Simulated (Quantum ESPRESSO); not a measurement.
# MgO (Periclase): potentials for phonons, part 2 of 3

Wanted: the same phonon run on MgO (Periclase) at several levels.

Quantum ESPRESSO 7.5; DFT LDA, scalar-relativistic, plane waves, PseudoDojo norm-conserving pseudopotentials.

So far. Step 2 (A probe with smearing): A gap of 4.7 eV opens on this mesh, so the crystal is taken as an insulator; the start stands at -6.5 GPa. Step 4 (Ground state): The cell stands at -0.046 GPa, close enough for phonons. The relaxed cell has a = 4.160 Å (conventional setting).

The database entry behind the starting cell differs from later determinations by our own check (about 0.1 % long), so it need not match the best structure at ambient conditions.

## 5. Linear response at Γ

At q = 0 one unit cell holds all displacements; symmetry groups them into irreducible representations that are solved one by one. The response to a field gives ε∞ and the Born charges, which polar modes need.

Input file ph.in:

```
phonons
&inputph
   prefix = 'x'
   outdir = './tmp'
   fildyn = 'g.dyn'
   tr2_ph = 1.0d-18
   epsil = .true.
/
0.000000000000 0.000000000000 0.000000000000
```

The run is started by

```sh
> OMP_NUM_THREADS=1 mpirun -n 4 ph.x -nk 4 -in ph.in > ph.out
```

What it wrote:

```text
[banners, grids, parts of the stress and lines that vanish by symmetry left out]
[banner, memory and clock lines left out]
Program PHONON v.7.5

     ./tmp/x.save/

     IMPORTANT: XC functional enforced from input :
     Exchange-correlation= PW
                           (   1   4   0   0   0   0   0)
     Any further DFT definition will be discarded
     Please, verify this is what you really want

     G-vector sticks info

     Reading collected, re-writing distributed wavefunctions in ./tmp/

     Number and degeneracy of irreps per q-point
       N         xq(1)         xq(2)         xq(3)   N irreps
       1   0.000000000   0.000000000   0.000000000       2
        3   3

     Calculation of q =    0.0000000   0.0000000   0.0000000

     phonons

     bravais-lattice index     =            2
     lattice parameter (alat)  =       7.8616  a.u.
     unit-cell volume          =     121.4713 (a.u.)^3
     number of atoms/cell      =            2
     number of atomic types    =            2
     kinetic-energy cut-off    =      84.0000  Ry
     charge density cut-off    =     336.0000  Ry
     convergence threshold     =      1.0E-18
     beta                      =       0.7000
     number of iterations used =            4
     Exchange-correlation= PW
                           (   1   4   0   0   0   0   0)

     celldm(1)=    7.86161  celldm(2)=    0.00000  celldm(3)=    0.00000
     celldm(4)=    0.00000  celldm(5)=    0.00000  celldm(6)=    0.00000

     crystal axes: (cart. coord. in units of alat)
               a(1) = ( -0.5000  0.0000  0.5000 )
               a(2) = (  0.0000  0.5000  0.5000 )
               a(3) = ( -0.5000  0.5000  0.0000 )

     reciprocal axes: (cart. coord. in units 2 pi/alat)
               b(1) = ( -1.0000 -1.0000  1.0000 )
               b(2) = (  1.0000  1.0000  1.0000 )
               b(3) = ( -1.0000  1.0000 -1.0000 )

     Atoms inside the unit cell:

     Cartesian axes

     site n.  atom      mass           positions (alat units)
        1  Mg     24.3050   tau(    1) = (    0.00000    0.00000    0.00000  )
        2  O      15.9990   tau(    2) = (   -0.50000    0.50000    0.50000  )

     Computing dynamical matrix for
                    q = (   0.0000000   0.0000000   0.0000000 )

     49 Sym.Ops. (with q -> -q+G )

     G cutoff =  526.0197  (  12627 G-vectors)     FFT grid: ( 36, 36, 36)
     number of k points=    72
                       cart. coord. in units 2pi/alat
        k(    1) = (   0.0000000   0.0000000   0.0000000), wk =   0.0011574
        k(    2) = (  -0.0833333   0.0833333  -0.0833333), wk =   0.0092593
        k(    3) = (  -0.1666667   0.1666667  -0.1666667), wk =   0.0092593
        [... further k-points left out ...]

     PseudoPot. # 1 for Mg read from file:
     ./pseudo/Mg.upf
     Pseudo is Norm-conserving, Zval = 10.0
     Using radial grid of 1510 points,  4 beta functions with:
                l(1) =   0
                l(2) =   0
                l(3) =   1
                l(4) =   1

     PseudoPot. # 2 for O  read from file:
     ./pseudo/O.upf
     Pseudo is Norm-conserving + core correction, Zval =  6.0
     Using radial grid of  926 points,  5 beta functions with:
                l(1) =   0
                l(2) =   0
                l(3) =   1
                l(4) =   1
                l(5) =   2

     Mode symmetry, O_h (m-3m)  point group:

     Electric field:
     Dielectric constant
     Born effective charges as d Force / d E

     Atomic displacements:
     There are    2 irreducible representations

     Representation     1      3 modes -  To be done

     Representation     2      3 modes -  To be done

     Alpha used in Ewald sum =   2.8000

     Electric Fields Calculation

      iter #   1   av.it.:   5.9
      thresh= 1.000E-02 alpha_mix =  0.700 |ddv_scf|^2 =  8.633E-09

      iter #   2   av.it.:  11.5
      thresh= 9.291E-06 alpha_mix =  0.700 |ddv_scf|^2 =  9.350E-11

      iter #   3   av.it.:  11.6
      thresh= 9.670E-07 alpha_mix =  0.700 |ddv_scf|^2 =  6.544E-12

      iter #   4   av.it.:  11.7
      thresh= 2.558E-07 alpha_mix =  0.700 |ddv_scf|^2 =  8.786E-14

      iter #   5   av.it.:  11.5
      thresh= 2.964E-08 alpha_mix =  0.700 |ddv_scf|^2 =  3.264E-16

      iter #   6   av.it.:  11.7
      thresh= 1.807E-09 alpha_mix =  0.700 |ddv_scf|^2 =  1.195E-18

      iter #   7   av.it.:  12.1
      thresh= 1.093E-10 alpha_mix =  0.700 |ddv_scf|^2 =  2.242E-20

     End of electric fields calculation

          Dielectric constant in cartesian axis

          (       3.171220976      -0.000000000      -0.000000000 )
          (      -0.000000000       3.171220976       0.000000000 )
          (      -0.000000000       0.000000000       3.171220976 )

          Effective charges (d Force / dE) in cartesian axis without acoustic sum rule applied (asr)

           atom    1  Mg    Mean Z*:        1.97182
      Ex  (        1.97182        0.00000        0.00000 )
      Ey  (        0.00000        1.97182       -0.00000 )
      Ez  (        0.00000       -0.00000        1.97182 )
           atom    2  O     Mean Z*:       -1.97155
      Ex  (       -1.97155        0.00000        0.00000 )
      Ey  (        0.00000       -1.97155       -0.00000 )
      Ez  (        0.00000       -0.00000       -1.97155 )

          Effective charges Sum: Mean:        0.00027
              0.00027        0.00000        0.00000
              0.00000        0.00027       -0.00000
              0.00000       -0.00000        0.00027

          Effective charges (d Force / dE) in cartesian axis with asr applied:
           atom    1  Mg    Mean Z*:        1.97168
      E*x (        1.97168       -0.00000       -0.00000 )
      E*y (        0.00000        1.97168        0.00000 )
      E*z (       -0.00000        0.00000        1.97168 )
           atom    2  O     Mean Z*:       -1.97168
      E*x (       -1.97168        0.00000        0.00000 )
      E*y (       -0.00000       -1.97168       -0.00000 )
      E*z (        0.00000       -0.00000       -1.97168 )

     Representation #   1 modes #   1   2   3

     Self-consistent Calculation

      iter #   1   av.it.:   7.0
      thresh= 1.000E-02 alpha_mix =  0.700 |ddv_scf|^2 =  1.123E-06

      iter #   2   av.it.:  11.8
      thresh= 1.060E-04 alpha_mix =  0.700 |ddv_scf|^2 =  5.875E-09

      iter #   3   av.it.:  11.9
      thresh= 7.665E-06 alpha_mix =  0.700 |ddv_scf|^2 =  1.341E-10

      iter #   4   av.it.:  11.8
      thresh= 1.158E-06 alpha_mix =  0.700 |ddv_scf|^2 =  1.064E-12

      iter #   5   av.it.:  12.0
      thresh= 1.031E-07 alpha_mix =  0.700 |ddv_scf|^2 =  8.512E-16

      iter #   6   av.it.:  12.2
      thresh= 2.917E-09 alpha_mix =  0.700 |ddv_scf|^2 =  2.095E-17

      iter #   7   av.it.:  12.4
      thresh= 4.577E-10 alpha_mix =  0.700 |ddv_scf|^2 =  9.013E-20

     End of self-consistent calculation

     Convergence has been achieved

     Representation #   2 modes #   4   5   6

     Self-consistent Calculation

      iter #   1   av.it.:   7.9
      thresh= 1.000E-02 alpha_mix =  0.700 |ddv_scf|^2 =  4.370E-06

      iter #   2   av.it.:  11.8
      thresh= 2.090E-04 alpha_mix =  0.700 |ddv_scf|^2 =  1.826E-08

      iter #   3   av.it.:  12.4
      thresh= 1.351E-05 alpha_mix =  0.700 |ddv_scf|^2 =  8.716E-11

      iter #   4   av.it.:  12.2
      thresh= 9.336E-07 alpha_mix =  0.700 |ddv_scf|^2 =  5.192E-12

      iter #   5   av.it.:  12.2
      thresh= 2.279E-07 alpha_mix =  0.700 |ddv_scf|^2 =  2.985E-14

      iter #   6   av.it.:  12.1
      thresh= 1.728E-08 alpha_mix =  0.700 |ddv_scf|^2 =  4.349E-17

      iter #   7   av.it.:  11.8
      thresh= 6.595E-10 alpha_mix =  0.700 |ddv_scf|^2 =  3.111E-18

      iter #   8   av.it.:  12.4
      thresh= 1.764E-10 alpha_mix =  0.700 |ddv_scf|^2 =  5.479E-21

     End of self-consistent calculation

     Convergence has been achieved

     Number of q in the star =    1
     List of q in the star:
          1   0.000000000   0.000000000   0.000000000

          Dielectric constant in cartesian axis

          (       3.171220976      -0.000000000      -0.000000000 )
          (      -0.000000000       3.171220976       0.000000000 )
          (      -0.000000000       0.000000000       3.171220976 )

          Effective charges (d Force / dE) in cartesian axis without acoustic sum rule applied (asr)

           atom    1  Mg    Mean Z*:        1.97182
      Ex  (        1.97182        0.00000        0.00000 )
      Ey  (        0.00000        1.97182       -0.00000 )
      Ez  (        0.00000       -0.00000        1.97182 )
           atom    2  O     Mean Z*:       -1.97155
      Ex  (       -1.97155        0.00000        0.00000 )
      Ey  (        0.00000       -1.97155       -0.00000 )
      Ez  (        0.00000       -0.00000       -1.97155 )

          Effective charges Sum: Mean:        0.00027
              0.00027        0.00000        0.00000
              0.00000        0.00027       -0.00000
              0.00000       -0.00000        0.00027

          Effective charges (d Force / dE) in cartesian axis with asr applied:
           atom    1  Mg    Mean Z*:        1.97168
      E*x (        1.97168       -0.00000       -0.00000 )
      E*y (        0.00000        1.97168        0.00000 )
      E*z (       -0.00000        0.00000        1.97168 )
           atom    2  O     Mean Z*:       -1.97168
      E*x (       -1.97168        0.00000        0.00000 )
      E*y (       -0.00000       -1.97168       -0.00000 )
      E*z (        0.00000       -0.00000       -1.97168 )

     Diagonalizing the dynamical matrix

     q = (    0.000000000   0.000000000   0.000000000 )

 **************************************************************************
     freq (    1) =       0.084361 [THz] =       2.813991 [cm-1]
     freq (    2) =       0.084361 [THz] =       2.813991 [cm-1]
     freq (    3) =       0.084361 [THz] =       2.813991 [cm-1]
     freq (    4) =      12.269548 [THz] =     409.268070 [cm-1]
     freq (    5) =      12.269548 [THz] =     409.268070 [cm-1]
     freq (    6) =      12.269548 [THz] =     409.268070 [cm-1]
 **************************************************************************

     Mode symmetry, O_h (m-3m)  point group:

     freq (   1-   3) =          2.8  [cm-1]   --> T_1u G_15  G_4- I
     freq (   4-   6) =        409.3  [cm-1]   --> T_1u G_15  G_4- I
```

Wall time 2.1 min (4 MPI ranks of Arm Neoverse V1, shared host).

Numbers from this step:

```yaml
miss_of_the_charge_sum_rule: 2.70e-4 e
largest_acoustic_frequency_at_the_zone_centre_before_the_sum_rule: 2.81 cm⁻¹
highest_optical_zone_centre_mode_no_lo_to_term: 409.3 cm⁻¹
lowest_optical_zone_centre_mode: 409.3 cm⁻¹
mean_high_frequency_dielectric_constant: 3.171
largest_born_charge_in_size_third_of_the_trace: 1.972 e
```

Born charge (rows field, columns displacement), before the sum rule (e), principal values of the symmetric part by kind of site:

```csv
atom,atoms with these values,low,middle,high,mean
Mg1,1,1.97,1.97,1.97,1.97
O2,1,-1.97,-1.97,-1.97,-1.97
```

In full for O2:

```
-1.97  0.00  0.00
 0.00 -1.97  0.00
 0.00  0.00 -1.97
```

High-frequency dielectric tensor:

```
3.17 0.00 0.00
0.00 3.17 0.00
0.00 0.00 3.17
```

The acoustic modes at Γ come out as far as 2.8 cm⁻¹ from zero, where they should vanish, a small numerical error; the Born charges miss their sum rule by 2.7e-4 e, which is good.

## 6. Modes with the sum rule

A rigid shift of the crystal must cost nothing, but grids and finite bases break this; the acoustic sum rule is imposed before the matrix is diagonalised again. With Born charges the intensities follow, and the static dielectric tensor.

Input file dynmat.in:

```
&input
   fildyn = 'g.dyn'
   asr = 'simple'
   fileig = 'dynmat.eig'
   lperm = .true.
/
```

The run is started by

```sh
> dynmat.x -in dynmat.in > dynmat.out
```

What it wrote:

```text
[banner, memory and clock lines left out]
Program DYNMAT v.7.5

     Reading Dynamical Matrix from file g.dyn
     ...Force constants read
     ...epsilon and Z* read
     A direction for q was not specified:TO-LO splitting will be absent

     Polarizability (A^3 units)
     multiply by 0.580134 for Clausius-Mossotti correction
         3.110078   -0.000000   -0.000000
        -0.000000    3.110078    0.000000
        -0.000000    0.000000    3.110078

     IR activities are in (D/A)^2/amu units

# mode   [cm-1]    [THz]      IR
    1     -0.00   -0.0000    0.0000
    2     -0.00   -0.0000    0.0000
    3     -0.00   -0.0000    0.0000
    4    409.26   12.2693    9.2961
    5    409.26   12.2693    9.2961
    6    409.26   12.2693    9.2961

Electronic dielectric permittivity tensor (relative, adimensional)
         3.171221   -0.000000   -0.000000
        -0.000000    3.171221    0.000000
        -0.000000    0.000000    3.171221

 ... with zone-center polar mode contributions
         9.747470    0.000000    0.000000
         0.000000    9.747470    0.000000
         0.000000    0.000000    9.747470
```

It took 0.46 s on 1 thread.

Read from the output:

```yaml
mean_static_dielectric_constant: 9.748
```

Unit eigenvectors of the mass-weighted matrix after the sum rule; no LO-TO term. The modes at Γ (shares of kinetic energy by element, %):

```
mode  frequency (cm⁻¹)  symmetry  Mg %  O %
   1               0.0  acoustic    60   40
   2               0.0  acoustic    60   40
   3               0.0  acoustic    60   40
   4             409.3       T1u    40   60
   5             409.3       T1u    40   60
   6             409.3       T1u    40   60
```

Displacements in mode 5 (409.3 cm⁻¹), the largest set to 1:
```
Mg1  0.00  0.00 -0.66
O2   0.00  0.00  1.00
```

Degenerate modes summed, no LO-TO term. Infrared lines, with heights relative to the strongest:

| position (cm⁻¹) | lines merged | label | IR intensity, relative |
| --- | --- | --- | --- |
| 409 | 3 | T1u | 100 |

Static dielectric tensor (ions relaxed, fixed cell):

```
9.75 0.00 0.00
0.00 9.75 0.00
0.00 0.00 9.75
```

The rule moves no optical mode by more than 0.1 cm⁻¹.

## 7. Modes along a direction of q (1 0 0)

A longitudinal polar mode sets up a macroscopic field that stiffens it; the term hangs on the direction from which q goes to zero.

Input file dynmat.in:

```
&input
   fildyn = 'g.dyn'
   asr = 'simple'
   fileig = 'dynmat.eig'
   q(1) = 1.0
   q(2) = 0.0
   q(3) = 0.0
/
```

The run is started by

```sh
> dynmat.x -in dynmat.in > dynmat.out
```

What it wrote:

```text
[banner, memory and clock lines left out]
Program DYNMAT v.7.5

     Reading Dynamical Matrix from file g.dyn
     ...Force constants read
     ...epsilon and Z* read

     Polarizability (A^3 units)
     multiply by 0.580134 for Clausius-Mossotti correction
         3.110078   -0.000000   -0.000000
        -0.000000    3.110078    0.000000
        -0.000000    0.000000    3.110078

     IR activities are in (D/A)^2/amu units

# mode   [cm-1]    [THz]      IR
    1     -0.00   -0.0000    0.0000
    2     -0.00   -0.0000    0.0000
    3      0.00    0.0000    0.0000
    4    409.26   12.2693    9.2961
    5    409.26   12.2693    9.2961
    6    717.52   21.5107    9.2961
```

Wall time 0.46 s (1 thread).

Read from the output:

| Property | Result |
| --- | --- |
| highest mode moved by the LO-TO term | 717.5 cm⁻¹ |

Zone-centre frequencies as printed; negative means imaginary. Modes:

```csv
mode,frequency (cm⁻¹)
1,0
2,0
3,0
4,409.3
5,409.3
6,717.5
```

The field moves one mode, from 409 to 718 cm⁻¹; the others stay.

## 8. Relaxation, LDA, JTH PAW

Each level has its own equilibrium cell, and frequencies belong to that cell.

The potential files change with the level, under the same file names as before.

This step: DFT LDA, scalar-relativistic, plane waves, JTH PAW pseudopotentials (Quantum ESPRESSO 7.5).

Input file relax.in:

```
&control
   calculation = 'vc-relax'
   prefix = 'x'
   outdir = './tmp'
   pseudo_dir = './pseudo'
   tprnfor = .true.
   tstress = .true.
   forc_conv_thr = 2.0d-05
   etot_conv_thr = 1.0d-07
   nstep = 40
/
&system
   ibrav = 2
   celldm(1) = 7.86160508
   nat = 2
   ntyp = 2
   ecutwfc = 50.0
   ecutrho = 250.0
   occupations = 'fixed'
   nbnd = 10
/
&electrons
   conv_thr = 1.0d-11
   mixing_beta = 0.7
   electron_maxstep = 100
/
&ions
/
&cell
   press_conv_thr = 0.2
/
ATOMIC_SPECIES
 Mg     24.3050  Mg.upf
 O      15.9990  O.upf
ATOMIC_POSITIONS crystal
 Mg     0.000000000   0.000000000   0.000000000
 O      0.500000000   0.500000000   0.500000000
K_POINTS automatic
 10 10 10 0 0 0
```

The run is started by

```sh
> OMP_NUM_THREADS=1 mpirun -n 4 pw.x -nk 4 -in relax.in > relax.out
```

What it wrote:

```text
[banners, grids, parts of the stress and lines that vanish by symmetry left out]
[banner, memory and clock lines left out]
Program PWSCF v.7.5

[...]
kinetic-energy cutoff     =      50.0000  Ry
     charge density cutoff     =     250.0000  Ry
     scf convergence threshold =      1.0E-11
[...]
energy convergence thresh.=      1.0E-07
     force convergence thresh. =      2.0E-05
     press convergence thresh. =      2.0E-01
     Exchange-correlation= SLA PW NOGX NOGC
                           (   1   4   0   0   0   0   0)
[...]
48 Sym. Ops., with inversion, found
[...]
number of k points=    47
[...]
End of self-consistent calculation
[...]
highest occupied, lowest unoccupied level (ev):     9.1237   14.1542
!    total energy              =    -180.74365893 Ry
[...]
convergence has been achieved in  11 iterations
[...]
kinetic-energy cutoff     =      50.0000  Ry
     charge density cutoff     =     250.0000  Ry
     scf convergence threshold =      1.0E-13
[...]
press convergence thresh. =      2.0E-01
     Exchange-correlation= SLA PW NOGX NOGC
                           (   1   4   0   0   0   0   0)
[...]
48 Sym. Ops., with inversion, found
[...]
number of k points=    47
[...]
End of self-consistent calculation
[...]
highest occupied, lowest unoccupied level (ev):     9.0856   14.0879
!    total energy              =    -180.74367210 Ry
[...]
convergence has been achieved in  13 iterations
[...]
atom    1 type  1   force =    -0.00000000   -0.00000000   -0.00000000
     atom    2 type  2   force =     0.00000000    0.00000000   -0.00000000
     Total force =     0.000000     Total SCF correction =     0.000000
[...]
total   stress  (Ry/bohr**3)                   (kbar)     P=       -0.01
[...]
XML data file, charge density, pseudopotentials, collected wavefunctions
```

Elapsed: 6.4 s, on 4 MPI ranks.

Little changed from the start: no atom moved by 0.005 Å and no cell edge by 0.1 %.

Numbers from this step:

```
volume per atom   : 9.025 Å³
pressure          : -0.001 GPa
gap on the k-mesh : 5.002 eV
```

The volume changes by +0.3 % from the cell with which this run began.

## 9. Ground state, LDA, JTH PAW

Input file scf.in:

```
&control
   calculation = 'scf'
   prefix = 'x'
   outdir = './tmp'
   pseudo_dir = './pseudo'
   tprnfor = .true.
   tstress = .true.
/
&system
   ibrav = 2
   celldm(1) = 7.86885873
   nat = 2
   ntyp = 2
   ecutwfc = 50.0
   ecutrho = 250.0
   occupations = 'fixed'
   nbnd = 10
/
&electrons
   conv_thr = 1.0d-12
   mixing_beta = 0.7
   electron_maxstep = 100
/
ATOMIC_SPECIES
 Mg     24.3050  Mg.upf
 O      15.9990  O.upf
ATOMIC_POSITIONS crystal
 Mg     0.000000000   0.000000000   0.000000000
 O      0.500000000   0.500000000   0.500000000
K_POINTS automatic
 12 12 12 0 0 0
```

The run is started by

```sh
> OMP_NUM_THREADS=1 mpirun -n 4 pw.x -nk 4 -in scf.in > scf.out
```

What it wrote:

```text
[banners, grids, parts of the stress and lines that vanish by symmetry left out]
[banner, memory and clock lines left out]
Program PWSCF v.7.5

[...]
kinetic-energy cutoff     =      50.0000  Ry
     charge density cutoff     =     250.0000  Ry
     scf convergence threshold =      1.0E-12
[...]
Exchange-correlation= SLA PW NOGX NOGC
                           (   1   4   0   0   0   0   0)
[...]
48 Sym. Ops., with inversion, found
[...]
number of k points=    72
[...]
End of self-consistent calculation
[...]
highest occupied, lowest unoccupied level (ev):     9.0856   14.0879
!    total energy              =    -180.74367298 Ry
[...]
convergence has been achieved in  11 iterations
[...]
atom    1 type  1   force =     0.00000000    0.00000000    0.00000000
     atom    2 type  2   force =     0.00000000    0.00000000    0.00000000
     Total force =     0.000000     Total SCF correction =     0.000000
[...]
total   stress  (Ry/bohr**3)                   (kbar)     P=       -0.01
[...]
XML data file, charge density, pseudopotentials, collected wavefunctions
```

It took 2.8 s on 4 MPI ranks.

[end of part 2 of 3]

[Host names and launcher messages were left out of these logs when they were recorded.]

[Logs are printed without paths, hosts, clocks, repeated set-up lines and the standing remarks that a program may print on its own settings, such as how far it seeks lower states.]

[Hosts, paths, dates, database ids (printed as entryN), source tags and the programs' standing remarks are cut or masked in the printed files.]
